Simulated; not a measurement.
Computed results, one entry a study.

```
GaN (P6_3mc): lattice thermal conductivity
1.0
     3.15181    0.00000    0.00000
    -1.57590    2.72955    0.00000
     0.00000    0.00000    5.13841
Ga N
2 2
Direct
  0.33333 0.66667 0.99930
  0.66667 0.33333 0.49930
  0.33333 0.66667 0.37570
  0.66667 0.33333 0.87570
# method: DFT LDA, scalar-relativistic, plane waves, PAW
# program: unnamed code
# settings of one run: cutoff 420 eV, 9×9×4 k-mesh, fixed occupations, third order supercell 3×3×2, pair cutoff 3.848 Å, distances inside cutoff 3, atoms in the supercell 72, q-mesh of the transport sums 19×19×9, isotopes natural, dipole term asked on, 3×3×2 supercell
# notes: The database entry behind the starting cell differs from later determinations by our own check (about 0.3 % short, ideal inner coordinate). The program’s warnings: phonon interpolation lacks quadrupole term and rigid motions undeclared. A measured thermal conductivity near room temperature is 210 W/m/K (arXiv:1611.05714); the calculated 255 W/m/K differs by +22 %. Four-phonon, defect and boundary scattering, which are left out, would lower the calculated value; thermal expansion is left out too. The conductivities include the coherence part between close branches; the shares for grains, isotopes, branches and paths are of the relaxation-time populations alone. [rest of the remark cut]
# highest frequency: 735.8 cm⁻¹
# Debye temperature from the second moment: 884 K
# κ at 300 K (relaxation time): 242.6 W/m/K
# κ at 300 K (full solution): 255.3 W/m/K
# mean free path at half of κ: 354 nm
# share of κ above the three lowest branches: 0.32
```

```
Heat carried by phonons in CdF2 (Fm-3m)
1.0
     0.00000    2.64871    2.64871
     2.64871    0.00000    2.64871
     2.64871    2.64871    0.00000
Cd F
1 2
Direct
  0.00000 0.00000 0.00000
  0.25000 0.25000 0.25000
  0.75000 0.75000 0.75000
# method: DFT LDA, scalar-relativistic, plane waves, PAW
# program: unnamed code
# settings of one run: cutoff 420 eV, 8×8×8 k-mesh, fixed occupations, third order supercell 4×4×4, pair cutoff 4.738 Å, distances inside cutoff 5, atoms in the supercell 192, q-mesh of the transport sums 21×21×21, isotopes natural, dipole term asked on, 8×8×8 q-mesh
# notes: The program’s warnings: phonon interpolation lacks quadrupole term, rigid motions undeclared and third order batch solves more supercells. A measured thermal conductivity near room temperature is 4.3 W/m/K (arXiv:1611.05481); the calculated 5.21 W/m/K differs by +21 %. The relaxed cell is 5 % smaller in volume than the database cell, which stiffens most phonons and usually raises κ; no run here tested that. Four-phonon, defect and boundary scattering, which are left out, would lower the calculated value; thermal expansion is left out too. The conductivities include the coherence part between close branches; [rest of the remark cut]
# highest frequency: 413.6 cm⁻¹
# Debye temperature from the second moment: 472 K
# κ at 300 K (relaxation time): 5.208 W/m/K
# mean free path at half of κ: 4.23 nm
# share of κ above the three lowest branches: 0.298
```

```
Heat carried by phonons in Ac2O3 (P-3m1)
1.0
     4.07274    0.00000    0.00000
    -2.03637    3.52709    0.00000
     0.00000    0.00000    6.32249
Ac O
2 3
Direct
  0.33333 0.66667 0.24695
  0.66667 0.33333 0.75305
  0.00000 0.00000 0.00000
  0.33333 0.66667 0.64257
  0.66667 0.33333 0.35743
# method: DFT LDA, scalar-relativistic, plane waves, PAW
# program: unnamed code
# settings of one run: cutoff 590 eV, 6×6×4 k-mesh, fixed occupations, third order supercell 3×3×2, pair cutoff 4.022 Å, distances inside cutoff 7, atoms in the supercell 90, q-mesh of the transport sums 15×15×9, isotopes natural, dipole term asked on, 3×3×2 supercell
# cost: 6 runs, 10 min in all on 1 × NVIDIA GB200 with 18 threads of Arm Neoverse V2, shared host (the runs of this entry)
# notes: The database entry behind the starting cell is an old determination (1949). The program’s warnings: phonon interpolation lacks quadrupole term and rigid motions undeclared. The conductivities include the coherence part between close branches; the shares for grains, isotopes, branches and paths are of the relaxation-time populations alone. Cubic couplings among atoms farther apart than the pair cutoff are dropped, and neither the cutoff nor the q-mesh was shown to be converged here.
# highest frequency: 504.2 cm⁻¹
# Debye temperature from the second moment: 488 K
# κ at 300 K (relaxation time): 2.21 W/m/K
# κ at 300 K (full solution): 2.255 W/m/K
# mean free path at half of κ: 4.55 nm
# share of κ above the three lowest branches: 0.422
```

```
Heat carried by phonons in CdS (Greenockite, P6_3mc)
1.0
     4.07353    0.00000    0.00000
    -2.03677    3.52778    0.00000
     0.00000    0.00000    6.63825
Cd S
2 2
Direct
  0.33333 0.66667 0.99946
  0.66667 0.33333 0.49946
  0.33333 0.66667 0.37554
  0.66667 0.33333 0.87554
# method: DFT LDA, scalar-relativistic, plane waves, PAW
# program: unnamed code
# settings of one run: cutoff 420 eV, 6×6×4 k-mesh, fixed occupations, third order supercell 3×3×2, pair cutoff 4.928 Å, distances inside cutoff 4, atoms in the supercell 72, q-mesh of the transport sums 15×15×7, isotopes natural, dipole term asked on, 3×3×2 supercell
# cost: 4 runs, 5.9 min in all on 1 × NVIDIA GB200 with 18 threads of Arm Neoverse V2, shared host (the runs of this entry)
# notes: The database entry behind the starting cell differs from later determinations by our own check (about 0.35 % long). The program’s warnings: phonon interpolation lacks quadrupole term and rigid motions undeclared. A measured thermal conductivity near room temperature is 16 W/m/K (arXiv:1611.05714); the calculated 17.5 W/m/K differs by +9 %. Part of this agreement may be a cancellation, since four-phonon scattering and the shift of frequencies with temperature are both left out. The conductivities include the coherence part between close branches; the shares for grains, isotopes, branches and paths are of the relaxation-time populations alone. [rest of the remark cut]
# highest frequency: 309.3 cm⁻¹
# Debye temperature from the second moment: 388 K
# κ at 300 K (relaxation time): 15.45 W/m/K
# κ at 300 K (full solution): 17.48 W/m/K
# mean free path at half of κ: 91.3 nm
# share of κ above the three lowest branches: 0.288
```

```
Heat carried by phonons in CeO2 (Fm-3m)
1.0
     0.00000    2.71871    2.71871
     2.71871    0.00000    2.71871
     2.71871    2.71871    0.00000
Ce O
1 2
Direct
  0.00000 0.00000 0.00000
  0.25000 0.25000 0.25000
  0.75000 0.75000 0.75000
# method: DFT r2SCAN, scalar-relativistic, plane waves, PAW
# program: unnamed code
# settings of one run: cutoff 500 eV, 6×6×6 k-mesh, fixed occupations, third order supercell 3×3×3, pair cutoff 4.608 Å, distances inside cutoff 4, atoms in the supercell 81, q-mesh of the transport sums 19×19×19, isotopes natural, dipole term asked on, 6×6×6 q-mesh
# cost: 4 runs, 6.7 min in all on 1 × NVIDIA GB200 with 18 threads of Arm Neoverse V2, shared host (the runs of this entry)
# notes: The program’s warnings: phonon interpolation lacks quadrupole term and rigid motions undeclared. A measured thermal conductivity near room temperature is 10.8 W/m/K (arXiv:1611.05481); the calculated 12.6 W/m/K differs by +16 %. Four-phonon, defect and boundary scattering, which are left out, would lower the calculated value; thermal expansion is left out too. The conductivities include the coherence part between close branches; the shares for grains, isotopes, branches and paths are of the relaxation-time populations alone. Cubic couplings among atoms farther apart than the pair cutoff are dropped, and neither the cutoff nor the q-mesh was shown to be converged here.
# highest frequency: 581.8 cm⁻¹
# Debye temperature from the second moment: 613 K
# κ at 300 K (relaxation time): 12.55 W/m/K
# mean free path at half of κ: 7.56 nm
# share of κ above the three lowest branches: 0.354
```

```
Heat carried by phonons in BAs (F-43m)
1.0
     0.00000    2.36604    2.36604
     2.36604    0.00000    2.36604
     2.36604    2.36604    0.00000
B As
1 1
Direct
  0.00000 0.00000 0.00000
  0.25000 0.25000 0.25000
# method: DFT LDA, scalar-relativistic, plane waves, PAW
# program: unnamed code
# settings of one run: cutoff 420 eV, 8×8×8 k-mesh, fixed occupations, third order supercell 4×4×4, pair cutoff 5.307 Å, distances inside cutoff 5, atoms in the supercell 128, q-mesh of the transport sums 23×23×23, isotopes natural, dipole term asked on, 4×4×4 supercell
# notes: The program’s warnings: phonon interpolation lacks quadrupole term, rigid motions undeclared and third order batch solves more supercells. A measured thermal conductivity near room temperature is 1160 W/m/K (arxiv:1910.02152); the calculated 1070 W/m/K differs by -8 %. Part of this agreement may be a cancellation, since four-phonon scattering and the shift of frequencies with temperature are both left out, and a relaxation-time value usually lies below the full solution. The conductivities include the coherence part between close branches; the shares for grains, isotopes, branches and paths are of the relaxation-time populations alone. [rest of the remark cut]
# highest frequency: 741 cm⁻¹
# Debye temperature from the second moment: 935 K
# κ at 300 K (relaxation time): 1070 W/m/K
# mean free path at half of κ: 1090 nm
# share of κ above the three lowest branches: 0
```

```
BAs (F-43m): lattice thermal conductivity
1.0
     0.00000    2.39192    2.39192
     2.39192    0.00000    2.39192
     2.39192    2.39192    0.00000
B As
1 1
Direct
  0.00000 0.00000 0.00000
  0.25000 0.25000 0.25000
# method: DFT r2SCAN, scalar-relativistic, plane waves, PAW
# program: unnamed code
# settings of one run: cutoff 500 eV, 6×6×6 k-mesh, fixed occupations, third order supercell 3×3×3, pair cutoff 4.117 Å, distances inside cutoff 3, atoms in the supercell 54, q-mesh of the transport sums 23×23×23, isotopes natural, dipole term asked on, 6×6×6 q-mesh
# cost: 4 runs, 2.3 min in all on 1 × NVIDIA GB200 with 18 threads of Arm Neoverse V2, shared host (the runs of this entry)
# notes: The program’s warnings: phonon interpolation lacks quadrupole term and rigid motions undeclared. A measured thermal conductivity near room temperature is 1160 W/m/K (arxiv:1910.02152); the calculated 1787 W/m/K differs by +54 %. Four-phonon, defect and boundary scattering, which are left out, would lower the calculated value; thermal expansion is left out too. The conductivities include the coherence part between close branches; the shares for grains, isotopes, branches and paths are of the relaxation-time populations alone. Cubic couplings among atoms farther apart than the pair cutoff are dropped, and neither the cutoff nor the q-mesh was shown to be converged here.
# highest frequency: 736.9 cm⁻¹
# Debye temperature from the second moment: 924 K
# κ at 300 K (relaxation time): 1787 W/m/K
# mean free path at half of κ: 1920 nm
# share of κ above the three lowest branches: 0
```

```
KTaO3 (Pm-3m): lattice thermal conductivity
1.0
     3.95198    0.00000    0.00000
     0.00000    3.95198    0.00000
     0.00000    0.00000    3.95198
K Ta O
1 1 3
Direct
  0.50000 0.50000 0.50000
  0.00000 0.00000 0.00000
  0.50000 0.00000 0.00000
  0.00000 0.50000 0.00000
  0.00000 0.00000 0.50000
# method: DFT LDA, scalar-relativistic, plane waves, PAW
# program: unnamed code
# settings of one run: cutoff 420 eV, 6×6×6 k-mesh, fixed occupations, third order supercell 3×3×3, pair cutoff 4.99 Å, distances inside cutoff 6, atoms in the supercell 135, q-mesh of the transport sums 13×13×13, isotopes natural, dipole term asked on, 3×3×3 supercell
# cost: 4 runs, 10 min in all on 1 × NVIDIA GB200 with 18 threads of Arm Neoverse V2, shared host (the runs of this entry)
# notes: The program’s warnings: rigid motions undeclared and third order batch solves more supercells. A measured thermal conductivity near room temperature is 17 W/m/K (arxiv:2307.02058); the calculated 13.7 W/m/K differs by -20 %. Missing scattering can’t explain a value that is too low; the supercell, the cutoff, the meshes, the functional and the use of 0 K frequencies can. The conductivities include the coherence part between close branches; the shares for grains, isotopes, branches and paths are of the relaxation-time populations alone. Cubic couplings among atoms farther apart than the pair cutoff are dropped, and neither the cutoff nor the q-mesh was shown to be converged here.
# highest frequency: 960.1 cm⁻¹
# Debye temperature from the second moment: 708 K
# κ at 300 K (relaxation time): 11.61 W/m/K
# κ at 300 K (full solution): 13.66 W/m/K
# mean free path at half of κ: 7.58 nm
# share of κ above the three lowest branches: 0.496
```

```
CaF2 (Fluorite, Fm-3m): lattice thermal conductivity
1.0
     0.00000    2.71957    2.71957
     2.71957    0.00000    2.71957
     2.71957    2.71957    0.00000
Ca F
1 2
Direct
  0.00000 0.00000 0.00000
  0.25000 0.25000 0.25000
  0.75000 0.75000 0.75000
# method: DFT r2SCAN, scalar-relativistic, plane waves, PAW
# program: unnamed code
# settings of one run: cutoff 500 eV, 6×6×6 k-mesh, fixed occupations, third order supercell 3×3×3, pair cutoff 4.61 Å, distances inside cutoff 4, atoms in the supercell 81, q-mesh of the transport sums 19×19×19, isotopes natural, dipole term asked on, 6×6×6 q-mesh
# notes: The program’s warnings: phonon interpolation lacks quadrupole term and rigid motions undeclared. A measured thermal conductivity near room temperature is 9.76 W/m/K (arXiv:1611.05481); the calculated 12.1 W/m/K differs by +24 %. Four-phonon, defect and boundary scattering, which are left out, would lower the calculated value; thermal expansion is left out too. The conductivities include the coherence part between close branches; the shares for grains, isotopes, branches and paths are of the relaxation-time populations alone. Cubic couplings among atoms farther apart than the pair cutoff are dropped, and neither the cutoff nor the q-mesh was shown to be converged here.
# highest frequency: 475.5 cm⁻¹
# Debye temperature from the second moment: 506 K
# κ at 300 K (relaxation time): 12.11 W/m/K
# mean free path at half of κ: 8.62 nm
# share of κ above the three lowest branches: 0.279
```

```
Heat carried by phonons in ZnS (F-43m)
1.0
     0.00000    2.69453    2.69453
     2.69453    0.00000    2.69453
     2.69453    2.69453    0.00000
Zn S
1 1
Direct
  0.25000 0.25000 0.25000
  0.00000 0.00000 0.00000
# method: DFT r2SCAN, scalar-relativistic, plane waves, PAW
# program: unnamed code
# settings of one run: cutoff 500 eV, 6×6×6 k-mesh, fixed occupations, third order supercell 3×3×3, pair cutoff 4.618 Å, distances inside cutoff 3, atoms in the supercell 54, q-mesh of the transport sums 19×19×19, isotopes natural, dipole term asked on, 6×6×6 q-mesh
# notes: The database entry behind the starting cell differs from later determinations by our own check (about 0.1 % short). The program’s warnings: phonon interpolation lacks quadrupole term and rigid motions undeclared. A measured thermal conductivity near room temperature is 27 W/m/K (arXiv:1611.05714); the calculated 43.0 W/m/K differs by +59 %. Four-phonon, defect and boundary scattering, which are left out, would lower the calculated value; thermal expansion is left out too. The conductivities include the coherence part between close branches; the shares for grains, isotopes, branches and paths are of the relaxation-time populations alone. [rest of the remark cut]
# highest frequency: 342.3 cm⁻¹
# Debye temperature from the second moment: 441 K
# κ at 300 K (relaxation time): 42.19 W/m/K
# κ at 300 K (full solution): 43.02 W/m/K
# mean free path at half of κ: 361 nm
# share of κ above the three lowest branches: 0.003
```

Wall times in the study that this comes from, which may hold more runs than are used here, all on 1 × NVIDIA GB200 with 18 threads of Arm Neoverse V2, shared host:

| run | level | formula | atoms | k-mesh | cutoff | q-mesh | supercell | third-order supercell | dense mesh | runs | wall time |
| --- | --- | --- | --- | --- | --- | --- | --- | --- | --- | --- | --- |
| SCF | r2SCAN | ZnS; CaF2 | 2 to 3 | 6×6×6 | 500 eV | – | – | – | – | 2 | 1.3 to 1.9 s each |
| cell relaxation | r2SCAN | ZnS; CaF2 | 2 to 3 | 8×8×8 to 9×9×9 | 500 eV | – | – | – | – | 4 | 2.2 to 3 s each |
| finite-displacement phonons and thermal conductivity | r2SCAN | ZnS; CaF2 | 2 in the unit cell to 3 in the unit cell | 6×6×6 | 500 eV | 6×6×6 | – | 3×3×3 | 19×19×19 | 2 | 3.4 to 9.1 min each |
| SCF | LDA | BAs; CdF2; GaN | 2 to 4 | 6×6×4 to 6×6×6 | 420 eV | – | – | – | – | 3 | 1.2 to 2.1 s each |
| cell relaxation | LDA | BAs; CdF2; GaN | 2 to 4 | 8×8×8 to 12×12×12 | 420 eV | – | – | – | – | 6 | 2 to 4.9 s each |
| finite-displacement phonons and thermal conductivity | LDA | BAs; CdF2; GaN | 2 in the unit cell to 4 in the unit cell | 9×9×4 to 8×8×8 | 420 eV | various | various | 3×3×2 to 4×4×4 | 19×19×9 to 23×23×23 | 3 | 5.4 to 13 min each |

[Logs are printed without paths, hosts, clocks, repeated set-up lines and the standing remarks that a program may print on its own settings, such as how far it seeks lower states.]

[Hosts, paths, dates, database ids (printed as entryN), source tags and the programs' standing remarks are cut or masked in the printed files.]

[A step with changed settings may run another functional than the one named; its input shows which.]
